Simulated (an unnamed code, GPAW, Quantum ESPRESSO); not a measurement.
# The valence band of BN as photoemission sees it

Aim: the valence spectrum of BN from He I to hard X-rays, and which orbitals make each feature.

What experiments report for this system:
- Band energy, TO(T) phonon-assisted indirect exciton emission line: 5.79 eV (photoluminescence; HPHT-grown crystal; 8 K; phonon-assisted exciton emission line, not the gap; lies below the indirect exciton by a phonon energy). “Spontaneous emission of color centers at 4eV in hexagonal boron nitride under hydrostatic pressure”, 2019, arxiv:1905.07985.
- Band energy, S2 emission line, indirect exciton with LA phonon emission at T point: 5.86 eV (photoluminescence, 6.22 eV excitation; as-exfoliated hBN crystal; 10 K; Phonon-assisted exciton emission line, below the indirect exciton (~5.96 eV) by an LA phonon energy; not the gap; assignment from literature). “Deep-ultraviolet electroluminescence and photocurrent generation in graphene/hBN/graphene heterostructures”, 2021, pmc:8654827.

Main program and level: unnamed code, Quantum ESPRESSO 7.5 and GPAW 26.7.0; DFT, PBE, plane-wave PAW, default files, scalar-relativistic, in the first sound run; inputs show where later runs differ.

The database entry behind the starting cell differs from later determinations by our own check (about 0.3 % short, minor phase), so it need not match the best structure at ambient conditions.

## Step 1: The starting structure

The structure is hexagonal, space group P6_3/mmc (No. 194). Conventional cell: a = 2.498 Å, b = 2.498 Å, c = 6.636 Å, α = 90.00°, β = 90.00°, γ = 120.00°. Nearest to N lie 3 B at 1.44 Å. B has 3 N at 1.44 Å nearest. Farther neighbours and most contacts between anions are not listed.

## Step 2: The base run

First the ground state, then the DOS by atom and shell, which the cross sections turn into spectra. The DOS is taken on a denser mesh than the density.

Input file input.yaml:

```yaml
crystal:
  lattice:
    - [2.49824, 0.0, 0.0]
    - [-1.24912, 2.1635393048, 0.0]
    - [0.0, 0.0, 6.6357]
  atoms:
    - { symbol: "N", position: [0.6666666667, 0.3333333333, 0.25] }
    - { symbol: "N", position: [0.3333333333, 0.6666666667, 0.75] }
    - { symbol: B, position: [0.6666666667, 0.3333333333, 0.75] }
    - { symbol: B, position: [0.3333333333, 0.6666666667, 0.25] }
kpoints:
  mp_grid: { grid: [12, 12, 4] }
  band_path:
    path:
      - [[0.0, 0.0, 0.0], [0.5, 0.0, 0.0], [0.333333, 0.333333, 0.0], [0.0, 0.0, 0.0], [0.0, 0.0, 0.5], [0.5, 0.0, 0.5], [0.333333, 0.333333, 0.5], [0.0, 0.0, 0.5]]
      - [[0.5, 0.0, 0.5], [0.5, 0.0, 0.0]]
      - [[0.333333, 0.333333, 0.5], [0.333333, 0.333333, 0.0]]
    npoints: 10
scf:
  occupations: { method: fermi_dirac, width: 0.02 }
  n_extra_bands: 12
hamiltonian:
  xc: pbe
  pseudopotentials: { kind: paw }
output:
  forces: true
  stress: true
  dos:
    projected: true
    de: 0.05
    e_range: [-36, 12]
    nscf_kmesh: { grid: [24, 24, 8] }
  fatbands: true
  write_density: true
  write_potential: true
  elf: true
  volumetric_format: npy
```

Command:

```
dft run input.yaml --threads 4 --pin off --max-ram 12288MiB --backend cpu --events-out ev --progress --plain --runs-dir out
```

Numbers of over 12 decimals in the logs are rounded to 6 here.

The program printed:

```text
scf.n_extra_bands = 12 over 8 filled bands (N_el = 16.0): the run solves 20 bands
Engine: dft, x86_64-unknown-linux-gnu
Pseudopotentials: kind: paw
Pseudopotential: N, paw, valence charge 5, recommended cutoff 420 eV (normal), N.paw
Pseudopotential: B, paw, valence charge 3, recommended cutoff 420 eV (normal), B.paw
Functional definition: PBE
  parameter kappa = 0.804
  parameter beta = 0.066725
  exchange = pbe_x(kappa = kappa, mu = beta*pi^2/3)
  correlation = pbe_c(beta = beta)
Crystal: 4 atoms, lattice volume = 35.866 Å³
Basis set: ecut = 420 eV, 689 PW (Γ), exchange–correlation on 36×36×90 points (8 copies of the dense FFT grid, shifted against one another)
Bands: 20, of which v1, the nominal top of the filled ones, is band 8 counted from 1 (7 counted from 0)
Symmetry: 24 space group operations
Space group: P63/mmc (ITA 194), of the structure as read, at distance tolerance 3.3e-5 Å
k-points: 57 of 576
Non-local potential: N, projectors of the file, l = 0: 2, l = 1: 2, l = 2: 1
Non-local potential: B, projectors of the file, l = 0: 2, l = 1: 2, l = 2: 1
PAW form: soft (Blöchl's): semilocal exchange-correlation on the pseudo side does not see the compensation charge
PAW one-centre angular grid: N, 110 points (default); XC on 64 Gauss nodes
PAW one-centre angular grid: B, 110 points (default); XC on 64 Gauss nodes
Initial density: superposition of atomic densities (neutral atoms: chi_scale 0, normalization atom), corrected by the library's trained network
Initial wavefunctions: pseudopotential atomic-orbital guess
Functional: x = pbe(κ = 0.804, μ = 0.219515), c = pbe(β = 0.066725)
SCF iter   1: F=—  HF=-1084.799709 eV  |F-HF|=—  |Δ(HF+E_count)|=         —  Δρ=1.42e-3  dr2=2.12e-4  ethr=1.77e-3  ⟨swp⟩=5.4  Hψ=5243  notcnv=0  defer=106
preconditioner: auto → none  [insulator: Δε(μ)=4.289 eV  Ē_g=21.464 eV  σ=0.020 eV  W_gap=1.00  n_scr=4 (ndim 8)  ℏωp=24.8 eV  f_vac=0.022  D(μ)=0.00/eV (n_scr^D=0)  ε∞_Penn≈2.3]
SCF iter   2: F=—  HF=-1084.801477 eV  |F-HF|=—  |Δ(HF+E_count)|=   1.77e-3  Δρ=7.60e-4  dr2=3.57e-5  ethr=1.33e-6  ⟨swp⟩=2.0  Hψ=2384  notcnv=0  defer=269
SCF iter   3: F=—  HF=-1084.801801 eV  |F-HF|=—  |Δ(HF+E_count)|=   3.24e-4  Δρ=2.99e-4  dr2=7.62e-6  ethr=2.23e-7  ⟨swp⟩=2.0  Hψ=1394  notcnv=0  defer=269
SCF iter   4: F=—  HF=-1084.801853 eV  |F-HF|=—  |Δ(HF+E_count)|=   5.27e-5  Δρ=4.91e-5  dr2=5.50e-7  ethr=4.76e-8  ⟨swp⟩=2.1  Hψ=1290  notcnv=0  defer=269
iter 5 did not close the SCF: its close was put off for the readings that it lacked (scf_convergence_deferred on its scf_iter line)
SCF iter   5: F=-1084.801853 eV  HF=-1084.801853 eV  |F-HF|=4.80e-8  |Δ(HF+E_count)|=   7.34e-8  Δρ=1.40e-5  dr2=2.31e-8  ethr=3.44e-9  ⟨swp⟩=2.6  Hψ=1380  notcnv=0  defer=269
SCF iter   6: F=-1084.801853 eV  HF=-1084.801853 eV  |F-HF|=4.37e-10  |Δ(HF+E_count)|=   5.48e-8  Δρ=2.35e-6  dr2=1.05e-9  ethr=1.44e-10  ⟨swp⟩=9.3  Hψ=6415  notcnv=0
SCF 1 converged in 6 iterations: F = -1084.801853 eV  dr2 = 1.05e-9
  greatest PAW one-centre occupation: 0.798 electrons in one spin orbital (limit 2), on the N atom at site 1 (counted from 0), in its partial waves of l = 0
NSCF: frozen V_eff on 93 k-points
NSCF: frozen V_eff on 305 k-points
SCF converged after 6 iterations
Free energy (F): -1084.801853 eV
Harris-Foulkes:  -1084.801853 eV  (|F-HF|=4.37e-10)
Internal energy: -1084.801853 eV  (E = F + TS)
E sigma→0 (E₀):  -1084.801853 eV
Fermi energy:    6.955069 eV
--- Per-component energies (eV) ---
  E_band       = -37.450150
  E_kinetic    = 367.634143
  E_local      = -693.889768  (includes V_loc(G=0)·N_el)
  E_nonlocal   = 115.817550
  E_hartree    = 223.929330
  E_xc         = -184.631246
  E_vxc        = -229.080225  (∫ρ·V_xc dr)
  E_paw        = -413.730851  (= ΣΔE_a)
  E_vpaw       = -45.790758  (= ΣTr[D̂ρ^β])
  E_aug_tail   = 0.000198  (compensation charges beyond the density's cutoff)
  E_ewald      = -499.931209
  E_smearing   = -0.000000  (= −TS)
  E_closure    = -0.000000  (closes the sum)
  Σ components = -1084.801853   (vs F -1084.801853, Δ=0.00e0)
--- Forces (eV/Å), atoms counted from 1 ---
  atom   1  N      0.00000000     0.00000000     0.00000000
  atom   2  N      0.00000000    -0.00000000    -0.00000000
  atom   3  B      0.00000000     0.00000000     0.00000000
  atom   4  B     -0.00000000    -0.00000000    -0.00000000
  max |Σ_I F_I| component: 3.70e-17 eV/Å
--- Stress (GPa, compression-positive) ---
        6.119197       0.000000       0.000000
        0.000000       6.119197       0.000000
        0.000000       0.000000       2.984607
  P = ⅓ Tr σ = 5.0743 GPa (50.743 kbar)
--- Band table (eV; the first three rows and the last of 57) ---
  k-point 0: bands = [... 4 lower, 3.4722, 3.4722, 3.5094, 3.5094, 10.0608, 15.1420, 16.4270, 16.4270, ... 8 higher]
  k-point 1: bands = [... 4 lower, 3.4778, 3.4778, 3.5035, 3.5035, 10.7627, 14.2440, 16.4450, 16.4450, ... 8 higher]
  k-point 2: bands = [... 4 lower, 3.4903, 3.4903, 3.4903, 3.4903, 12.4359, 12.4359, 16.4878, 16.4878, ... 8 higher]
  k-point 56: bands = [... 4 lower, -2.3641, -2.3641, 4.7929, 4.7929, 9.4565, 9.4565, 16.8378, 16.8378, ... 8 higher]
```

The job ended after 7.4 s (4 threads of Intel Xeon Platinum 8259CL at 2.50GHz (Skylake/Cascade Lake), shared host; peak memory 0.43 GiB).

This step gave:

```
free energy                                    : -1084.8019 eV
Fermi energy                                   : 6.955 eV
symmetry operations                            : 24
pressure                                       : 5.074 GPa
gap on the k-mesh                              : 4.295 eV
zero of energy                                 : valence-band maximum
share of occupied states in no projected shell : 0.0049 of the occupied states in the window
gap on the path                                : 4.252 eV
least direct gap on the path                   : 4.664 eV
valence top on path                            : 0.043 eV
```

The electronic bands at the labelled points (eV, zero at the valence-band maximum; v1 is the highest filled band, c1 the lowest empty one):

| point | v4 | v3 | v2 | v1 | c1 | c2 |
| --- | --- | --- | --- | --- | --- | --- |
| Γ | -1.32 | -1.32 | -1.28 | -1.28 | 5.27 | 10.35 |
| halfway | -4.60 | -2.96 | -2.90 | -2.67 | 7.11 | 8.84 |
| M | -4.16 | -4.09 | -1.45 | -0.43 | 4.29 | 5.67 |
| halfway | -5.51 | -5.43 | -1.01 | -0.17 | 4.53 | 5.49 |
| K | -7.15 | -7.15 | -0.08 | -0.08 | 4.88 | 4.88 |
| halfway | -4.08 | -3.93 | -3.88 | -2.23 | 7.79 | 8.45 |
| Γ | -1.32 | -1.32 | -1.28 | -1.28 | 5.27 | 10.35 |
| halfway | -1.31 | -1.31 | -1.29 | -1.29 | 5.97 | 9.45 |
| A | -1.30 | -1.30 | -1.30 | -1.30 | 7.64 | 7.64 |
| halfway | -3.71 | -3.71 | -2.93 | -2.93 | 8.23 | 8.23 |
| L | -4.12 | -4.12 | -0.92 | -0.92 | 4.76 | 4.76 |
| halfway | -5.47 | -5.47 | -0.55 | -0.55 | 4.81 | 4.81 |
| H | -7.16 | -7.16 | 0.00 | 0.00 | 4.66 | 4.66 |
| halfway | -3.91 | -3.91 | -3.22 | -3.22 | 8.02 | 8.02 |
| A | -1.30 | -1.30 | -1.30 | -1.30 | 7.64 | 7.64 |
| jump to L | -4.12 | -4.12 | -0.92 | -0.92 | 4.76 | 4.76 |
| halfway | -4.15 | -4.10 | -1.29 | -0.57 | 4.38 | 5.35 |
| M | -4.16 | -4.09 | -1.45 | -0.43 | 4.29 | 5.67 |
| jump to H | -7.16 | -7.16 | 0.00 | 0.00 | 4.66 | 4.66 |
| halfway | -7.15 | -7.15 | -0.04 | -0.04 | 4.77 | 4.77 |
| K | -7.15 | -7.15 | -0.08 | -0.08 | 4.88 | 4.88 |

Of the projections kept (N s, N p, B s, B p, not projected), the largest for each band there; the rest of the weight can lie on other orbitals:

| point | v4 | v3 | v2 | v1 | c1 | c2 |
| --- | --- | --- | --- | --- | --- | --- |
| Γ | N p 0.77 | N p 0.77 | N p 0.78 | N p 0.78 | not projected 0.39 | B p 0.50 |
| M | N p 0.66 | N p 0.66 | N p 0.78 | N p 0.94 | B p 0.90 | B p 0.76 |
| K | N p 0.70 | N p 0.70 | N p 0.96 | N p 0.96 | B p 0.96 | B p 0.96 |
| Γ | N p 0.77 | N p 0.77 | N p 0.78 | N p 0.78 | not projected 0.39 | B p 0.50 |
| A | N p 0.78 | N p 0.78 | N p 0.78 | N p 0.78 | not projected 0.30 | not projected 0.30 |
| L | N p 0.66 | N p 0.66 | N p 0.85 | N p 0.85 | B p 0.82 | B p 0.82 |

The electronic bands as a text plot (rows in eV, shown from -8.0 to 10.3 only):

```
    9.9 | +++                ++  +
    9.2 |    +              +     +
    8.4 |                  +          ++              +++
    7.6 |     ++          ++       +++  +                ++
    6.9 |   ++ +         ++ +            +           +
    6.1 |  +    +       ++   +    +       +         +
    5.4 |++      +++++ ++     ++++         +       +        ++
    4.6 |       ++++++++                    +++++++        ++++++
    3.8 |
    3.1 |
    2.3 |
    1.5 |
    0.8 |
    0.0 |          ******                       ***           ***
   -0.7 |       *** ** * *                  ****   *       ***
   -1.5 |**    *****    * *   ********    **        *    ** **
   -2.3 | *** *          * * **      **  *           *  **
   -3.0 |  *****          * **        ***             ***
   -3.8 |**** ****         * ****      * ****         **   ***
   -4.5 |    *   **       * *    **   *      *       * **
   -5.3 |  ***     *     * * *     *** *      *     * *  **
   -6.1 |**   *     *   *     *****     *      *   *
   -6.8 |      *     ***  *                     ***  *        ***
   -7.6 |      *      ****               *       * **         ***
         Γ       M    K         Γ  A        L    H        A|LM|HK
```

The DOS has structure finer than the step of the table below, so its rows give means over 2 eV, whole bins alone (the curve runs from -19.3 to 14.1 eV). Peaks (eV: height): total -14.6: 2.75, -4.2: 2.78, 11.6: 3.36, 12.9: 2.55; N 2p -8.1: 1.28, -4.2: 1.80, -3.3: 1.21, -1.4: 1.26; B 2p -14.6: 1.02, -4.1: 0.877, 4.8: 1.28, 11.6: 1.60; B 2s -17.5: 0.280, 10.2: 0.435, 12.1: 0.330, 13.5: 0.484; N 2s -14.6: 1.55, 11.6: 0.346.

Table of DOS by E, zero at the valence-band maximum; means over each step; values in states/eV/cell:

| E (eV) | total | N 2p | B 2p | B 2s | N 2s |
| --- | --- | --- | --- | --- | --- |
| -18 | 0.261 | 0.00563 | 0.0308 | 0.0877 | 0.135 |
| -16 | 0.939 | 0.0412 | 0.270 | 0.145 | 0.474 |
| -14 | 0.800 | 0.0115 | 0.299 | 0.0331 | 0.449 |
| -12 | 0 | 0 | 0 | 0 | 0 |
| -10 | 0 | 0 | 0 | 0 | 0 |
| -8 | 1.09 | 0.707 | 0.173 | 0.166 | 0.0319 |
| -6 | 1.11 | 0.707 | 0.240 | 0.122 | 0.0339 |
| -4 | 1.87 | 1.21 | 0.563 | 0.0594 | 0.0194 |
| -2 | 1.43 | 1.05 | 0.360 | 0.0102 | 0.00451 |
| 0 | 0.507 | 0.456 | 0.0469 | 3.0e-5 | 1.3e-4 |
| 2 | 0 | 0 | 0 | 0 | 0 |
| 4 | 0.284 | 0.0166 | 0.257 | 6.8e-6 | 3.5e-4 |
| 6 | 0.927 | 0.165 | 0.640 | 0.0246 | 0.0255 |
| 8 | 0.738 | 0.173 | 0.345 | 0.0486 | 0.0552 |
| 10 | 1.05 | 0.120 | 0.309 | 0.250 | 0.175 |
| 12 | 2.09 | 0.237 | 0.667 | 0.297 | 0.202 |

Sums over each group's atoms; a table of it gives point samples, which can step over narrow peaks. Table of DOS of the group by E, zero at the valence-band maximum; values in states/eV:

| E (eV) | N1: N 2p | B3: B 2p | B3: B 2s | N1: N 2s |
| --- | --- | --- | --- | --- |
| -18 | 5.7e-5 | 3.7e-4 | 0.00645 | 0.00819 |
| -16 | 0.0441 | 0.259 | 0.140 | 0.447 |
| -14 | 0.00168 | 0.220 | 0.00351 | 0.326 |
| -12 | 0 | 0 | 0 | 0 |
| -10 | 0 | 0 | 0 | 0 |
| -8 | 1.16 | 0.401 | 0.216 | 0.0433 |
| -6 | 0.684 | 0.233 | 0.122 | 0.0333 |
| -4 | 1.57 | 0.762 | 0.0564 | 0.0183 |
| -2 | 1.05 | 0.370 | 0.00847 | 0.00416 |
| 0 | 0.508 | 0.00700 | 2.9e-5 | 1.8e-5 |
| 2 | 0 | 0 | 0 | 0 |
| 4 | 0 | 0 | 0 | 0 |
| 6 | 0.169 | 0.578 | 0.0286 | 0.0273 |
| 8 | 0.167 | 0.301 | 0.0327 | 0.0426 |
| 10 | 0.123 | 0.317 | 0.281 | 0.193 |
| 12 | 0.250 | 0.733 | 0.272 | 0.205 |

Simulated valence spectra by photon energy, shown to 13 eV, since a deeper line would dwarf them at some energies; the 100 % can be that line's tail at the edge; this run's widths, added to any smearing of the DOS itself: Gaussian 0.45 eV, Lorentzian 0.1 eV. Table of intensity by binding energy, zero at the valence-band maximum; values in % of the maximum within 13 eV:

| binding energy (eV) | 21.2 eV | 60 eV | 150 eV | 1486.7 eV | 8047.8 eV |
| --- | --- | --- | --- | --- | --- |
| -1 | 0.871 | 0.924 | 0.929 | 0.785 | 0.484 |
| 0 | 24.2 | 26.4 | 26.1 | 18.1 | 6.25 |
| 1 | 55.8 | 58.4 | 57.3 | 39.5 | 13.9 |
| 2 | 67.4 | 68.4 | 67.1 | 49.0 | 21.7 |
| 3 | 71.1 | 71.5 | 70.9 | 57.6 | 33.2 |
| 4 | 97.7 | 97.6 | 97.4 | 84.4 | 54.7 |
| 5 | 65.7 | 67.5 | 70.3 | 77.9 | 68.9 |
| 6 | 45.4 | 49.0 | 53.5 | 72.2 | 74.2 |
| 7 | 34.7 | 39.3 | 44.8 | 70.2 | 79.0 |
| 8 | 60.8 | 66.2 | 72.6 | 97.7 | 99.1 |
| 9 | 15.7 | 17.8 | 19.9 | 27.0 | 26.6 |
| 10 | 0.703 | 0.837 | 1.01 | 1.97 | 2.52 |
| 11 | 0.334 | 0.466 | 0.659 | 1.88 | 2.75 |
| 12 | - | 0.415 | 0.732 | 2.84 | 4.46 |

Maxima picked by a test of local sharpness, so broad peaks and shoulders can be missing; peaks within 0.45 eV of a curve's cut are left out. Valence peaks, by row:

| photon energy (eV) | binding energy (eV) | height (% of the maximum within 13 eV) | main shell | its share (%) |
| --- | --- | --- | --- | --- |
| 21.2 | 8.113 | 63.26 | N 2p | 83.78 |
| 21.2 | 4.113 | 100 | N 2p | 80.32 |
| 21.2 | 1.613 | 69.32 | N 2p | 86.72 |
| 60 | 14.61 | 50.12 | N 2s | 75.79 |
| 60 | 8.113 | 68.97 | N 2p | 84.98 |
| 60 | 4.113 | 100 | N 2p | 88.82 |
| 60 | 1.613 | 70.9 | N 2p | 93.75 |
| 150 | 14.61 | 131 | N 2s | 90.93 |
| 150 | 8.113 | 75.45 | N 2p | 76.99 |
| 150 | 4.113 | 100 | N 2p | 88.02 |
| 150 | 1.613 | 69.41 | N 2p | 94.9 |
| 1487 | 14.61 | 688.7 | N 2s | 97.4 |
| 1487 | 8.113 | 100 | N 2p | 39.76 |
| 1487 | 6.713 | 72.39 | N 2s | 34.88 |
| 1487 | 4.963 | 77.97 | N 2p | 51.38 |
| 1487 | 4.163 | 88.38 | N 2p | 67.81 |
| 8048 | 14.61 | 1136 | N 2s | 98.26 |
| 8048 | 8.063 | 100 | B 2s | 44.15 |
| 8048 | 6.813 | 80.09 | N 2s | 53.22 |

The intensity has structure finer than the step of the table below, so its rows give means over 1 eV, whole bins alone (the curve runs from -19.3 to 1.41 eV). Peaks (eV: height): N K -8.2: 64.0, -4.1: 99.9; N K, E along x -8.2: 95.7, -4.2: 115; N K, E along y -8.2: 95.7, -4.2: 115; N K, E along z -0.8: 194; B K -14.7: 88.7, -8.1: 37.6, -4.1: 100.0.

Shapes are the site's partial DOS without matrix elements, which overweights lines from ligand s bands. Table of intensity by emission energy less the core level's binding energy, zero at the valence-band maximum; means over each step; 7 of 8 lines; values in % of the unpolarised maximum:

| emission energy less the core level's binding energy (eV) | N K | N K, E along x | N K, E along y | N K, E along z | B K | B K, E along x | B K, E along y |
| --- | --- | --- | --- | --- | --- | --- | --- |
| -18 | 0.373 | 0.529 | 0.529 | 0.0605 | 3.38 | 4.82 | 4.82 |
| -17 | 1.95 | 2.89 | 2.89 | 0.0815 | 21.6 | 31.9 | 31.9 |
| -16 | 3.16 | 4.70 | 4.70 | 0.0788 | 41.4 | 61.9 | 61.9 |
| -15 | 2.79 | 4.14 | 4.14 | 0.0868 | 74.6 | 112 | 112 |
| -14 | 0.820 | 1.18 | 1.18 | 0.0935 | 43.7 | 65.4 | 65.4 |
| -13 | 0.240 | 0.305 | 0.305 | 0.108 | 1.68 | 2.49 | 2.49 |
| -12 | 0.300 | 0.383 | 0.383 | 0.134 | 0.348 | 0.485 | 0.485 |
| -11 | 0.478 | 0.632 | 0.632 | 0.170 | 0.283 | 0.378 | 0.378 |
| -10 | 1.48 | 2.10 | 2.10 | 0.225 | 0.504 | 0.692 | 0.692 |
| -9 | 26.2 | 39.1 | 39.1 | 0.349 | 10.5 | 15.6 | 15.6 |
| -8 | 58.0 | 86.7 | 86.7 | 0.572 | 33.0 | 49.3 | 49.3 |
| -7 | 42.8 | 63.5 | 63.5 | 1.58 | 21.5 | 31.4 | 31.4 |
| -6 | 52.2 | 70.7 | 70.7 | 15.3 | 36.8 | 41.6 | 41.6 |
| -5 | 73.2 | 88.5 | 88.5 | 42.5 | 67.9 | 67.0 | 67.0 |
| -4 | 95.4 | 108 | 108 | 71.0 | 94.1 | 92.1 | 92.1 |
| -3 | 81.3 | 74.6 | 74.6 | 94.7 | 72.4 | 56.6 | 56.6 |
| -2 | 78.5 | 51.7 | 51.7 | 132 | 57.1 | 35.1 | 35.1 |
| -1 | 70.8 | 13.6 | 13.6 | 185 | 31.2 | 8.20 | 8.20 |
| 0 | 33.5 | 1.03 | 1.03 | 98.5 | 5.87 | 0.413 | 0.413 |

Sums over each group's atoms; left-over states aren't shared out by site. Site centres, by row:

| group | element | shell | occupied states | centre of occupied part (eV) | centre up to the window's top (eV) |
| --- | --- | --- | --- | --- | --- |
| N1 | N | 2s | 2.297 | -14.77 | -7.012 |
| N1 | N | 2p | 8.379 | -4.292 | -1.933 |
| B3 | B | 2s | 1.246 | -10.76 | 1.845 |
| B3 | B | 2p | 3.962 | -7.544 | 1.498 |

Shapes are the site's partial DOS without matrix elements, which overweights lines from ligand s bands. Emission peaks, by row:

| line | energy (eV) | height (%) |
| --- | --- | --- |
| N K | -8.163 | 64.07 |
| N K | -4.063 | 100 |
| N K | -1.763 | 79.22 |
| N K, E along x | -8.163 | 95.84 |
| N K, E along x | -4.163 | 115.3 |
| N K, E along y | -8.163 | 95.84 |
| N K, E along y | -4.163 | 115.3 |
| N K, E along z | -0.8128 | 194.5 |
| B K | -14.66 | 89.03 |
| B K | -8.063 | 37.69 |
| B K | -4.063 | 100 |
| B K, E along x | -14.66 | 133.5 |
| B K, E along x | -8.063 | 56.34 |
| B K, E along x | -4.163 | 100.7 |
| B K, E along y | -14.66 | 133.5 |
| B K, E along y | -8.063 | 56.34 |
| B K, E along y | -4.163 | 100.7 |
| B K, E along z | -3.013 | 104.8 |

The broadened DOS, unweighted empty DOS by E, zero at the valence-band maximum; read off at these points:

| E (eV) | broadened DOS, unweighted empty DOS (states/eV/cell) |
| --- | --- |
| 3.500 | 1.6e-5 |
| 3.750 | 8.6e-4 |
| 4.000 | 0.0200 |
| 4.250 | 0.149 |
| 4.500 | 0.533 |
| 4.750 | 0.985 |
| 4.962 | 1.12 |
| 5.000 | 1.12 |
| 5.250 | 1.10 |
| 5.500 | 1.08 |
| 5.750 | 1.00 |
| 6.000 | 0.895 |
| 6.250 | 0.826 |
| 6.500 | 0.797 |
| 6.750 | 0.790 |
| 7.000 | 0.809 |
| 7.250 | 0.872 |
| 7.500 | 0.935 |
| 7.750 | 0.853 |
| 8.000 | 0.677 |
| 8.250 | 0.588 |
| 8.500 | 0.605 |
| 8.750 | 0.635 |
| 9.000 | 0.660 |
| 9.250 | 0.703 |
| 9.500 | 0.788 |
| 9.750 | 0.932 |
| 10.000 | 1.16 |
| 10.250 | 1.32 |
| 10.500 | 1.29 |
| 10.750 | 1.25 |
| 11.000 | 1.30 |
| 11.250 | 1.56 |
| 11.500 | 2.11 |
| 11.750 | 2.41 |
| 12.000 | 2.34 |
| 12.250 | 2.23 |
| 12.500 | 2.05 |
| 12.750 | 2.13 |
| 13.000 | 2.27 |
| 13.062 | 2.27 |
| 13.250 | 2.20 |

[end of part 1 of 9]

[Logs are printed without paths, hosts, clocks, repeated set-up lines and the standing remarks that a program may print on its own settings, such as how far it seeks lower states.]

[Hosts, paths, dates, database ids (printed as entryN), source tags and the programs' standing remarks are cut or masked in the printed files.]

[Maps of the electrostatic potential energy from the unnamed code leave out the sawtooth potential of an applied field or a dipole correction, so their vacuum need not be flat; work functions include it.]

[Peak lists hold at most the 14 tallest peaks of each spectrum; further lines can be left out.]
